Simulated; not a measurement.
# O_C (−1) in a 54-atom cell of SiC (F-43m), part 2 of 2

How does the lattice of SiC (F-43m) respond to O_C at charge −1, and which states lie at the filling edge? The model is a cell of 54 host atoms with 1 C taken out and 1 O put in.

Plane-wave PAW DFT, r2SCAN; relaxation and single points of a defect supercell at fixed charge in a uniform background.

So far. Step 2 (Relaxation, r2SCAN): Among the bonds that opened: Si33–O28 1.89 to 2.66 Å.

### Step 3. Single point

Level of this step: plane-wave PAW DFT, r2SCAN; single point of a charged defect supercell on the structure relaxed with r2SCAN; PAW set soft_1.

This run also reports how far each state near the gap is spread, and the spin density at the nuclei.

Input file qm1_M1.point/input.yaml:

```yaml
crystal:
  checkpoint: "../qm1_M1.relax.run"
  host: checkpoint
total_charge: -1
basis:
  ecutwfc: 500
  xc_grid: 2
hamiltonian:
  xc: r2scan
  pseudopotentials: { kind: paw, paw: { folder: soft_1 } }
kpoints:
  mp_grid: { grid: [2, 2, 2], shift: [0.5, 0.5, 0.5] }
magnetization:
  spin_polarized: true
  initial_magnetization: 1
  spin_locking: { lock_magnetization: hard }
scf:
  occupations: { method: fixed }
  max_iter: 60
output:
  forces: true
  eigenvalues: true
  charged_corrections:
    epsilon: 7.06
    static_epsilon: 10.43
    defect_position: [0.416667, 0.416667, 0.416667]
  eigenstates: { localisation: true }
  populations: true
  efg: {}
checkpoint:
  read: "../qm1_M1.relax.run"
  write: "../qm1_M1.point.run"
  compress: false
  write_wavefunctions: false
  write_every: 100000
```

The run is started by

```sh
$ dft run input.yaml --threads 4 --pin off --max-ram 7536MiB --backend cpu --events-out ev --progress --plain --runs-dir out
```

Numbers of over 12 decimals in the logs are rounded to 6 here.

The log of the run:

```text
[...]
Warning: at least one further symmetry operation maps every atom of the structure, as the run holds it, onto an atom to within 2.37e-5 (fractional), and is not used: no operation is sought that the atoms, as the run holds them, miss by more than 2.00e-5, [...]
[...]
crystal.checkpoint: the structure is that of <dir>, a `relax` run, at its step 10: its result, under r2scan at a charge of -1 e; 54 atoms read, 0 with a starting moment; crystal.structure_sha256 for this input is
[...]
Crystal: 54 atoms, lattice volume = 558.142 Å³
Basis set: ecut = 500 eV, 14163 PW (Γ), exchange–correlation on 144×144×144 points (8 copies of the dense FFT grid, shifted against one another)
Bands: 164, of which v1, the nominal top of the filled ones, is band 110 counted from 1 (109 counted from 0)
Symmetry: 1 space group operations
[...]
k-points: 4 of 8 (time reversal used)
[...]
Stability of the state it starts from, as read at its close in the collinear treatment: not read, because the mixer in use, unlike msr1, does not test its closes by its own steps (another_mixer); its run was given moments
Starting moments: Σ|m| = 1 μB on 54 of 54 sites; this step starts from the density that it was given
[...]
SCF iter   1: F=—  HF=-24368.460405 eV  |F-HF|=—  |Δ(HF+E_count)|=         —  Δρ=3.63e-7 (↑3.58e-7 ↓3.63e-7)  dr2=2.38e-9  dr2_τ=8.35e-12  dr2_m=4.83e-12  M=1.000 μB ∫|m|=1.057 μB  β_m=1.20  ethr=3.44e-12  ⟨swp⟩=3.5  Hψ=3069  notcnv=0
[...]
SCF iter   2: F=-24368.460405 eV  HF=-24368.460405 eV  |F-HF|=4.44e-10  |Δ(HF+E_count)|=  4.80e-10  Δρ=2.74e-7 (↑2.72e-7 ↓2.74e-7)  dr2=1.38e-9  dr2_τ=4.56e-12  dr2_m=7.89e-13  M=1.000 μB ∫|m|=1.057 μB  ethr=1.09e-12  ⟨swp⟩=2.0  Hψ=1677  notcnv=0
SCF 1 converged in 2 iterations: F = -24368.460405 eV  dr2 = 1.38e-9
[...]
this state was not tested for a lower state beside it, because the mixer in use, unlike msr1, does not test its closes by its own steps (another_mixer; see scf.mixing.algorithm and scf.lower_state_search)
SCF converged after 2 iterations
Magnetization: 1.0000 μB (110.0000 up, 109.0000 down)
Absolute magnetization: 1.0596 μB (∫|ρ↑−ρ↓|, with the PAW one-centre terms)
[...]
Per-site moments (μB) at R_I (Å): [(0.00308144, 0.774671), (0.00661375, 0.771518), (0.00625278, 0.777266), [... 51 left out ...]
Free energy (F): -24368.460405 eV
[...]
Internal energy: -24368.460405 eV  (E = F + TS)
E sigma→0 (E₀):  -24368.460405 eV
Fermi energy:    12.051175 (↑ 12.066669, ↓ 11.400742) eV
[...]
--- Forces (eV/Å), atoms counted from 1 ---
  atom   1  Si     0.00199452     0.00254060     0.00174798
  atom   2  C      0.00044028    -0.00209731     0.00149254
  [... 7 atoms left out ...]
  atom  10  C     -0.00076034    -0.00340186    -0.00508156
  [... 15 atoms left out ...]
  atom  26  C     -0.00527686    -0.00418495     0.00097687
  atom  27  Si    -0.00073827    -0.01263108    -0.00206022
  atom  28  O      0.01031605    -0.00880976     0.01027161
  atom  29  Si     0.01494685     0.00042639    -0.00881318
  atom  30  C      0.00488071     0.00650389     0.00379221
  [... 2 atoms left out ...]
  atom  33  Si    -0.01044583     0.00140497    -0.01080526
  [... 10 atoms left out ...]
  atom  44  C      0.00504227     0.01016751    -0.00719435
  atom  45  Si    -0.00757101     0.00008178     0.01529078
  atom  46  C      0.00279646     0.00565945     0.00456673
  [... 8 atoms left out ...]
  max |Σ_I F_I| component: 4.26e-3 eV/Å
--- PAW observables at the nuclei: V_zz in 10²¹ V/m², potentials from the cell's mean, atoms counted from 1 ---
  [... 18 lines on atoms farther from the defect left out ...]
  atom  10  C  V_zz =    +0.548781   η = 0.4029   by run symmetry: allowed
            electrostatic potential = -418.335363 V   contact ρ = 865.625953 e/Å³   contact ρ_s (e/Å³): all electrons +0.059146, valence +0.055907
  [... 30 lines on atoms farther from the defect left out ...]
  atom  26  C  V_zz =    +0.548765   η = 0.4022   by run symmetry: allowed
[...]
atom  27  Si V_zz =    +7.606150   η = 0.1598   by run symmetry: allowed
[...]
atom  28  O  V_zz =    -9.427863   η = 0.0183   by run symmetry: allowed
[...]
atom  29  Si V_zz =    +7.532042   η = 0.1531   by run symmetry: allowed
[...]
atom  30  C  V_zz =    +0.560849   η = 0.3613   by run symmetry: allowed
[...]
atom  33  Si V_zz =    +2.361084   η = 0.0086   by run symmetry: allowed
[...]
atom  44  C  V_zz =    +0.554676   η = 0.3219   by run symmetry: allowed
[...]
atom  45  Si V_zz =    +7.533208   η = 0.1533   by run symmetry: allowed
[...]
atom  46  C  V_zz =    +0.560892   η = 0.3620   by run symmetry: allowed
[...]
--- Charged-cell corrections in eV (Makov–Payne, q = -1.000 e, ε = 7.060 of the electrons, 10.430 with the ions) ---
[...]
E_corr1          = +0.357746  (monopole, q²α_M/2εL)
  F Makov-Payne    = n/a  (the rows are of the electrons' constant alone; dft place-levels tells what screens the charge)
[...]
--- Band table (eV; the first three rows and the last of 8) ---
[...]
[... further k-points left out ...]
--- Löwdin populations: 54 sites ---
  site symbol       q [e]    m [muB]
     0     Si      2.9698     0.0152
     1      C      4.9875     0.0122
  [... 7 atoms left out ...]
     9      C      4.9765     0.0039
  [... 15 atoms left out ...]
    25      C      4.9766     0.0039
    26     Si      2.8851     0.0266
    27      O      6.7218     0.0167
    28     Si      2.8821     0.0165
    29      C      4.9788     0.0051
  [... 2 atoms left out ...]
    32     Si      3.2091     0.2359
  [... 10 atoms left out ...]
    43      C      4.9756     0.0028
    44     Si      2.8821     0.0165
    45      C      4.9788     0.0051
  [... 8 atoms left out ...]
  spilling = 0.011542 (of n_electrons = 219.000000)
```

Elapsed: 45 s, on 4 threads of Arm Neoverse V2, shared host; peak memory 2.6 GiB.

From eigenstates.tsv, first k-point; energies on the run's zero. The participation number counts the atoms that a state is spread over, of 54; bands count from 0.

| spin | band | energy (eV) | occupation | participation | largest share on | share |
| --- | --- | --- | --- | --- | --- | --- |
| down | 103 | 8.523 | 1.00 | 34.7 | C42 | 0.06 |
| down | 104 | 8.625 | 1.00 | 36.6 | C40 | 0.05 |
| down | 105 | 8.633 | 1.00 | 39.5 | C42 | 0.05 |
| down | 106 | 9.134 | 1.00 | 35.9 | C48 | 0.04 |
| down | 107 | 9.138 | 1.00 | 35.0 | C6 | 0.05 |
| down | 108 | 11.401 | 1.00 | 20.1 | Si33 | 0.17 |
| down | 109 | 12.036 | 0.00 | 44.3 | Si7 | 0.04 |
| down | 110 | 12.273 | 0.00 | 48.8 | Si7 | 0.03 |
| down | 111 | 12.597 | 0.00 | 45.6 | Si33 | 0.05 |
| down | 112 | 12.880 | 0.00 | 46.8 | Si13 | 0.04 |
| down | 113 | 13.036 | 0.00 | 48.6 | Si35 | 0.03 |
| up | 104 | 8.612 | 1.00 | 36.7 | C40 | 0.04 |
| up | 105 | 8.615 | 1.00 | 39.5 | C42 | 0.05 |
| up | 106 | 9.118 | 1.00 | 35.5 | C48 | 0.05 |
| up | 107 | 9.125 | 1.00 | 34.9 | C6 | 0.05 |
| up | 108 | 10.953 | 1.00 | 13.7 | Si33 | 0.23 |
| up | 109 | 11.871 | 1.00 | 39.5 | Si29 | 0.05 |
| up | 110 | 12.223 | 0.00 | 49.0 | Si7 | 0.03 |
| up | 111 | 12.485 | 0.00 | 46.7 | Si13 | 0.04 |
| up | 112 | 12.793 | 0.00 | 46.4 | Si13 | 0.04 |
| up | 113 | 12.984 | 0.00 | 36.5 | Si27 | 0.07 |
| up | 114 | 12.988 | 0.00 | 48.7 | Si35 | 0.03 |

Valence electrons by atom (Löwdin), nearest atoms first, with the excess over far atoms of the same element, which can also hold differences between inequivalent host sites (the log counts sites from 0):

| atom | distance from the centre (Å) | electrons | excess |
| --- | --- | --- | --- |
| O28 | 0.26 | 6.722 | - |
| Si45 | 1.94 | 2.882 | -0.091 |
| Si29 | 1.96 | 2.882 | -0.091 |
| Si27 | 1.96 | 2.885 | -0.088 |
| Si33 | 2.40 | 3.209 | 0.236 |
| C44 | 3.05 | 4.976 | -0.011 |
| C46 | 3.05 | 4.979 | -0.008 |
| C26 | 3.05 | 4.977 | -0.010 |

The largest moments in the atoms' spheres: Si33 0.04, O28 0.02, C32 0.01, C16 0.01, C34 0.01, Si21 0.01 μB.

Contact couplings A = (2/3) μ0 ge μB gN μN ρs / (2S h), for each element's most abundant magnetic isotope:

| atom | isotope | distance from the centre (Å) | contact spin density (e/Å³) | A (MHz) |
| --- | --- | --- | --- | --- |
| Si33 | 29Si | 2.40 | 0.559 | -73.6 |
| Si21 | 29Si | 4.75 | 0.252 | -33.2 |
| O28 | 17O | 0.26 | 0.319 | -28.6 |
| C34 | 13C | 3.12 | 0.152 | 25.3 |
| Si7 | 29Si | 4.74 | 0.168 | -22.2 |
| C16 | 13C | 3.12 | 0.132 | 22.0 |
| C32 | 13C | 3.11 | 0.132 | 22.0 |
| C48 | 13C | 5.33 | 0.118 | 19.6 |
| C20 | 13C | 5.32 | 0.116 | 19.3 |
| C4 | 13C | 5.32 | 0.116 | 19.3 |

From the caveats of place-levels on the r2SCAN run of this state at a 2×2×2 shifted mesh, each cut to its opening words:

- charge −1 (1 μB): it parts from the run at its places by a charge that spreads by about 2.8 Å along one vector (1.3 Å or more is wide), by its potential at epsilon 7.06, taken [...]
- charge −1 (1 μB): a band-filling correction moves a carrier to the host's band edge, which changes its energy by -1.075 eV
- charge −1 (1 μB): its alignment with the host at atomic sites is doubtful: the mean over the far sites moves by -0.1267 eV from their farther parts to their nearer, more than [...]
- charge −1 (1 μB): flagged: stability check not made

### Step 4. What came out

| Item | Value |
| --- | --- |
| charge | −1 |
| total moment | 1.00 μB, locked in the input |
| energy gained in the first finished relaxation of this state as set up | 2.06 eV, from the randomly displaced start |
| largest displacement from the ideal sites | 0.51 Å |
| neighbours of O28 | Si 1.88, Si 1.88, Si 1.88, Si 2.66, C 2.88, C 2.88, C 2.88 Å |
| move of O28 off its site | 0.26 Å |
| states at the filling edge | highest filled above lowest empty |

At charge −1 the cell relaxes by 2.06 eV from its start (a figure that depends in part on that start) in its first finished relaxation; after the last one (r2SCAN) atoms stand up to 0.51 Å from the ideal sites. place-levels (r2SCAN) holds charge −1 at 1 μB, and puts (0/−1) at 1.87 eV (with band filling) above the valence top, with a gap of 1.71 eV. The energy fell by 2.065 eV from the randomly displaced start; against the sites as typed, Si33 ends farthest off, by 0.51 Å, once the mean shift is taken out. Against a neutral run at the same places, place-levels reads the difference in charge as wide (2.78 Å where it is widest against the cell, wide from 1.31 Å); the carrier so read can be that of either run. Under r2SCAN at a 2×2×2 shifted mesh, the highest filled level lies above the lowest empty one, over k-points or spin channels, which fixed occupations don't describe. Under r2SCAN at a 2×2×2 shifted mesh, the place-levels run that reads this state adds a band-filling term of -1.08 eV, which it does where it finds carriers beyond a band edge of the host. Under r2SCAN the spin or a carrier reads as spread out; as far as it is, those hyperfine couplings shrink as the cell grows and aren't those of a centre alone. Keep in mind: r2SCAN makes the gap too small and tends to spread out bound carriers.

[Logs are printed without paths, hosts, clocks, repeated set-up lines and the standing remarks that a program may print on its own settings, such as how far it seeks lower states.]

[Hosts, paths, dates, database ids (printed as entryN), source tags and the programs' standing remarks are cut or masked in the printed files.]

[A defect's name tells the site on which it was built; relaxed atoms can leave that site.]

[For some hosts the program warned that the k-mesh of the response run may be too coarse for force constants and the static dielectric constant; such warnings are not shown here.]
